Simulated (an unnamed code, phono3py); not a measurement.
# Calculated records

### Heat carried by phonons in KCl (Sylvite, Fm-3m)

The structure is cubic, space group Fm-3m (No. 225). Conventional cell: a = 6.077 Å, b = 6.077 Å, c = 6.077 Å, α = 90.00°, β = 90.00°, γ = 90.00°. Nearest to K lie 6 Cl at 3.04 Å. Nearest to Cl lie 6 K at 3.04 Å. Farther neighbours and most contacts between anions are not listed.

```
K Cl
1.0
     0.00000    3.03864    3.03864
     3.03864    0.00000    3.03864
     3.03864    3.03864    0.00000
K Cl
1 1
Direct
  0.00000 0.00000 0.00000
  0.50000 0.50000 0.50000
```

```
method                                     : DFT LDA, scalar-relativistic, plane waves, PAW; PAW set soft_1
program                                    : unnamed code
settings of one run                        : cutoff 420 eV, 6×6×6 k-mesh, fixed occupations, search for lower states off, third order supercell 3×3×3, pair cutoff 4.447 Å, distances inside cutoff 2, atoms in the supercell 54, q-mesh of the transport sums 17×17×17, isotopes natural, dipole term asked on, 6×6×6 q-mesh, PAW set soft 1
cost                                       : 6 runs, 22 min in all on 8 threads of Arm Neoverse V1, shared host (the runs of this entry)
notes                                      : The program’s warnings: rigid motions undeclared. The first rung (16 atoms, cutoff 3.19 Å) gave 10.6 W/(m K) by relaxation time for 0.032 times the cost of the last; short cutoffs miss scattering channels and can err either way, and the meshes changed too. A measured thermal conductivity near room temperature is 7.1 W/m/K (arXiv:1611.05714); the calculated 14.0 W/m/K differs by +98 %. The relaxed cell is 10 % smaller in volume than the database cell, which stiffens most phonons and usually raises κ; no run here tested that. Four-phonon, defect and boundary scattering, which are left out, would lower the calculated value; [rest of the remark cut]
highest frequency                          : 221.7 cm⁻¹
Debye temperature from the second moment   : 247 K
κ at 300 K (relaxation time)               : 10.41 W/m/K
κ at 300 K (full solution)                 : 14.04 W/m/K
mean free path at half of κ                : 17 nm
share of κ above the three lowest branches : 0.124
```

The lattice of KCl (Sylvite) conducts 14.0 W/(m K) at 300 K by LDA (mean over directions, full solution). The full solution lies +35 % from the relaxation-time value at 300 K, a sign that momentum-conserving scattering matters.

[Logs are printed without paths, hosts, clocks, repeated set-up lines and the standing remarks that a program may print on its own settings, such as how far it seeks lower states.]

[Hosts, paths, dates, database ids (printed as entryN), source tags and the programs' standing remarks are cut or masked in the printed files.]

[A step with changed settings may run another functional than the one named; its input shows which.]
